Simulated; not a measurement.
# Be3N2 (R3m): how G0W0 depends on its starting point, part 2 of 2

One-shot GW is not self-consistent; how far does the start matter for Be3N2 (R3m)?

G0W0 on several functionals, plane waves, PAW. Known limits of the many-body steps: not at the basis limit.

So far. Step 2 (G0W0 on LDA): The gap on the mesh goes from 2.70 eV to 4.18 eV, a correction of +1.48 eV. Between the two edge states, bare exchange in place of the xc potential would open the gap by 8.52 eV, and correlation takes back 7.04 eV.

In doubt: masses and optical values from hybrid runs of this build are listed as unsure (steps 3, 4), which bears on the screening that GW takes from such a start.

### 3. G0W0 on HSE06

The same correction from a different start measures what one shot leaves open.

This step: G0W0 on HSE06, plane waves, PAW; PAW set soft_1.

input.yaml reads:

```yaml
crystal:
  lattice:
    - [1.4198050555, 0.819724831, 4.8662156628]
    - [-1.4198050555, 0.819724831, 4.8662156628]
    - [0.0, -1.639449662, 4.8662156628]
  atoms:
    - { symbol: Be, position: [0.85900108, 0.85900108, 0.85900108] }
    - { symbol: Be, position: [0.31769456, 0.31769456, 0.31769456] }
    - { symbol: Be, position: [0.08880677, 0.08880677, 0.08880677] }
    - { symbol: "N", position: [0.20416268, 0.20416268, 0.20416268] }
    - { symbol: "N", position: [0.70843491, 0.70843491, 0.70843491] }
kpoints:
  mp_grid: { grid: [8, 8, 8] }
hamiltonian:
  xc: hse06
  pseudopotentials: { kind: paw, paw: { folder: soft_1 } }
scf:
  occupations: { method: fixed }
gw:
  n_empty_bands: 125
  ecut_chi: 138
  qp_bands: [v2, c2]
  qp_kpoints: band_edges
  screening: { model: contour_deformation }
```

Launch:

```console
dft run input.yaml --threads 2 --pin off --max-ram 73728MiB --backend cuda --events-out ev --progress --plain --runs-dir out --devices 1 --max-vram 13GiB
```

Numbers of over 12 decimals in the logs are rounded to 6 here.

Output:

```text
GPUs: using 1 of 1 available (devices: 1).
[...]
davidson cushion auto → on  (no smearing: the cushion is to keep the highest requested band from converging to the state above it; pin scf.eigensolver.cushion to override)
[...]
GPU FFT provider: cuFFT
GPU libraries: cuBLAS 13.8.2, cuFFT 12.4.0, cuSOLVER 12.3.4
Crystal: 5 atoms, lattice volume = 33.981 Å³
Basis set: ecut = 420 eV, 671 PW (Γ)
Bands: 13, of which v1, the nominal top of the filled ones, is band 8 counted from 1 (7 counted from 0)
Symmetry: 6 space group operations
[...]
k-points: 65 of 512 (time reversal used)
[...]
GPU buffer pool allocated for 46656 grid points (all kernels)
[...]
SCF iter   1: F=—  HF=-1053.133657 eV  |F-HF|=—  |Δ(HF+E_count)|=         —  Δρ=1.23e-1  dr2=5.95e0  ethr=1.00e-1  ⟨swp⟩=5.3  Hψ=3358  notcnv=0
[...]
SCF iter   5: F=-1051.330329 eV  HF=-1051.330820 eV  |F-HF|=4.91e-4  |Δ(HF+E_count)|=   1.37e-2  Δρ=1.55e-3  dr2=6.98e-4  ethr=4.54e-6  ⟨swp⟩=3.6  Hψ=4595  notcnv=0
SCF 1 stopped early in 5 iterations: F = -1051.330329 eV  dr2 = 6.98e-4
[...]
GPU FFT provider: cuFFT
GPU libraries: cuBLAS 13.8.2, cuFFT 12.4.0, cuSOLVER 12.3.4
[...]
GPU buffer pool allocated for 46656 grid points (all kernels)
[...]
Free energy (F): -1051.775430 eV
Frozen-core exchange: fock
[...]
Internal energy: -1051.775430 eV  (E = F + TS)
E sigma→0 (E₀):  -1051.775430 eV
Fermi energy:    7.078761 eV
[...]
--- Band table (eV; the first three rows and the last of 65) ---
  k-point 0: bands = [... 4 lower, 5.8486, 6.6502, 7.0788, 7.0788, 14.6038, 16.4819, 17.0337]
  k-point 1: bands = [... 4 lower, 5.4965, 6.0020, 6.5330, 6.6558, 15.2009, 16.4589, 17.4212]
  k-point 2: bands = [... 4 lower, 3.9783, 4.7694, 5.7917, 6.0096, 15.3227, 16.1065, 18.4393]
  k-point 64: bands = [... 4 lower, 6.1150, 6.1150, 6.6918, 6.6918, 15.6342, 17.5871, 17.8455]
  guard bands above this table: 2 of the run's 13 bands. The solve was not asked for them (output.publish_guard_bands: true or output.eigenvalues: true publishes all)
[...]
0     7      7.0788   -22.1539     2.7912   -19.0970  0.8220     6.8127     6.8131  root
     0     8      7.0788   -22.1539     2.7912   -19.0970  0.8220     6.8127     6.8131  root
     0     9     14.6038    -9.3499    -4.4783   -14.3577  0.8361    15.1348    15.1333  root
     0    10     16.4819    -7.4626    -4.6523   -12.7124  0.8436    17.0814    17.0795  root
     1     7      6.5330   -21.6002     2.7146   -18.6193  0.8198     6.2663     6.2667  root
     1     8      6.6558   -21.9033     2.8606   -18.7488  0.8211     6.3614     6.3619  root
     1     9     15.2009    -9.2172    -4.5270   -14.2978  0.8338    15.7563    15.7545  root
     1    10     16.4589    -6.4061    -4.6467   -11.6266  0.8454    17.0345    17.0327  root
[...]
64     7      6.6918   -21.9959     2.9163   -18.7728  0.8209     6.3845     6.3851  root
    64     8      6.6918   -21.9959     2.9163   -18.7728  0.8209     6.3845     6.3851  root
    64     9     15.6342    -9.0606    -4.7800   -14.4395  0.8309    16.2353    16.2331  root
    64    10     17.5871    -8.7144    -4.9559   -14.2452  0.8207    18.1645    18.1620  root
```

Elapsed: 2 min, on 1 × NVIDIA H100 80GB HBM3 (shared by 6 runs) with 2 threads of AMD EPYC 7R13 (Zen 3), shared host; peak memory 2.2 GiB; 2.7 min of CPU time.

This step gave:

```
bands summed                                 : 133
RPA ε∞ on this mesh (eigenvalues)            : 3.751, 3.751, 4.063
plane waves in the screening matrix          : 129
q-points in the mesh                         : 512
G0W0 gap on the mesh                         : 4.691 eV
k of the valence top                         : 0, 0, 0
k of the conduction bottom                   : 0, -0.5, -0.5
starting gap on the mesh                     : 4.018 eV
Z at the valence top                         : 0.8220
Z at the conduction bottom                   : 0.8577
least direct G0W0 gap on the computed points : 5.803 eV
```

Against the run with 8×8×8 mesh, 125 empty bands, screening to 138 eV, PAW set soft_1 files on LDA, the gap moves by +0.51 eV, while the start moved by +1.32 eV.

### 4. G0W0 on PBE0

This step: G0W0 on PBE0, plane waves, PAW; PAW set soft_1.

Changes to input.yaml since step 3:

```diff
@@ -14,3 +14,3 @@
 hamiltonian:
-  xc: hse06
+  xc: pbe0
   pseudopotentials: { kind: paw, paw: { folder: soft_1 } }
```

Output:

```text
GPUs: using 1 of 1 available (devices: 1).
[...]
GPU FFT provider: cuFFT
GPU libraries: cuBLAS 13.8.2, cuFFT 12.4.0, cuSOLVER 12.3.4
Crystal: 5 atoms, lattice volume = 33.981 Å³
Basis set: ecut = 420 eV, 671 PW (Γ)
Bands: 13, of which v1, the nominal top of the filled ones, is band 8 counted from 1 (7 counted from 0)
Symmetry: 6 space group operations
[...]
k-points: 65 of 512 (time reversal used)
[...]
1     9     15.5720    -9.2056    -4.4216   -13.9231  0.8415    15.8682    15.8678  root
     1    10     16.8423    -6.4030    -4.5381   -11.2425  0.8526    17.1441    17.1436  root
[...]
64     7      6.3022   -22.0038     2.8139   -19.1753  0.8287     6.2877     6.2877  root
    64     8      6.3022   -22.0038     2.8139   -19.1753  0.8287     6.2877     6.2877  root
    64     9     16.0132    -9.0562    -4.6666   -14.0623  0.8387    16.3534    16.3528  root
    64    10     17.9741    -8.7091    -4.8282   -13.8568  0.8298    18.2944    18.2937  root
[key lines of the parts left out:]
Free energy (F): -1052.022531 eV
Fermi energy:    6.696722 eV
```

Wall time 2.1 min (1 × NVIDIA H100 80GB HBM3 (shared by 6 runs) with 2 threads); peak memory 2.2 GiB.

Numbers from this step:

```
bands summed                                 : 133
RPA ε∞ on this mesh (eigenvalues)            : 3.585, 3.585, 3.860
plane waves in the screening matrix          : 129
G0W0 gap on the mesh                         : 4.867 eV
k of the valence top                         : 0, 0, 0
k of the conduction bottom                   : 0, -0.5, -0.5
starting gap on the mesh                     : 4.754 eV
least direct G0W0 gap on the computed points : 5.985 eV
```

Against the run with 8×8×8 mesh, 125 empty bands, screening to 138 eV, PAW set soft_1 files on HSE06, the gap moves by +0.18 eV, while the start moved by +0.74 eV.

### 5. Side by side

All on the 8×8×8 mesh with 125 empty bands and screening to 138 eV. Times are wall times on 1 × NVIDIA H100 80GB HBM3 (shared by 6 runs) with 2 threads of AMD EPYC 7R13 (Zen 3), shared host, good to a factor of about two.

```csv
start,starting gap (eV),shift (eV),G0W0 gap (eV),RPA ε∞ (harmonic mean),"Z (valence, conduction)",time
LDA,2.70,+1.48,4.18,4.54,"0.80, 0.84",52 s
HSE06,4.02,+0.67,4.69,3.85,"0.82, 0.86",2 min
PBE0,4.75,+0.11,4.87,3.67,"0.83, 0.86",2.1 min
```

How the two edges are built up, in eV (the quasiparticle level is the starting level plus Σx plus Σc less Vxc):

```csv
run,edge,start,Σx,Σc,Vxc,Z,QP
LDA,valence top,7.72,-22.13,3.02,-18.41,0.80,7.03
LDA,conduction bottom,10.42,-6.81,-4.01,-11.62,0.84,11.21
HSE06,valence top,7.08,-22.15,2.79,-19.10,0.82,6.81
HSE06,conduction bottom,11.10,-6.50,-3.84,-10.74,0.86,11.50
PBE0,valence top,6.70,-22.16,2.69,-19.49,0.83,6.72
PBE0,conduction bottom,11.45,-6.49,-3.76,-10.39,0.86,11.59
```

For a hybrid start, Vxc holds its share of exact exchange.

### 6. What came out

```json
{
 "G0W0@LDA": "4.18 eV (start 2.70 eV)",
 "G0W0@HSE06": "4.69 eV (start 4.02 eV)",
 "G0W0@PBE0": "4.87 eV (start 4.75 eV)",
 "known limits": "not at the basis limit"
}
```

The starting gaps span 2.05 eV and the G0W0 gaps 0.68 eV. Between LDA and PBE0, 0.68 eV of the 2.05 eV survives, 33 %. PBE0 screens less than LDA (ε∞ 3.67 against 4.54). Of the 0.68 eV by which its G0W0 gap is higher, the correlation part gives +0.58 eV, and exchange with the one-particle terms, which follow the orbitals, +0.10 eV. The smallest correction, +0.11 eV, is on PBE0, the start nearest to reproducing itself. Bands and cutoff are finite, so the gap is not at the basis limit. The miss can reach some tenths of an eV and take either sign; the mesh is an error of its own.

[Paths, hosts, dates, memory and timing lines, banners, echoed tables and standing remarks are left out of the program output.]

[Logs are printed without paths, hosts, clocks, repeated set-up lines and the standing remarks that a program may print on its own settings, such as how far it seeks lower states.]

[Runs of the session that timed out or met a known fault of the program may be left out.]

[Cells called generated may have been cut or substituted from an entry of the Crystallography Open Database or the Materials Project.]

[Hosts, paths, dates, database ids (printed as entryN), source tags and the programs' standing remarks are cut or masked in the printed files.]
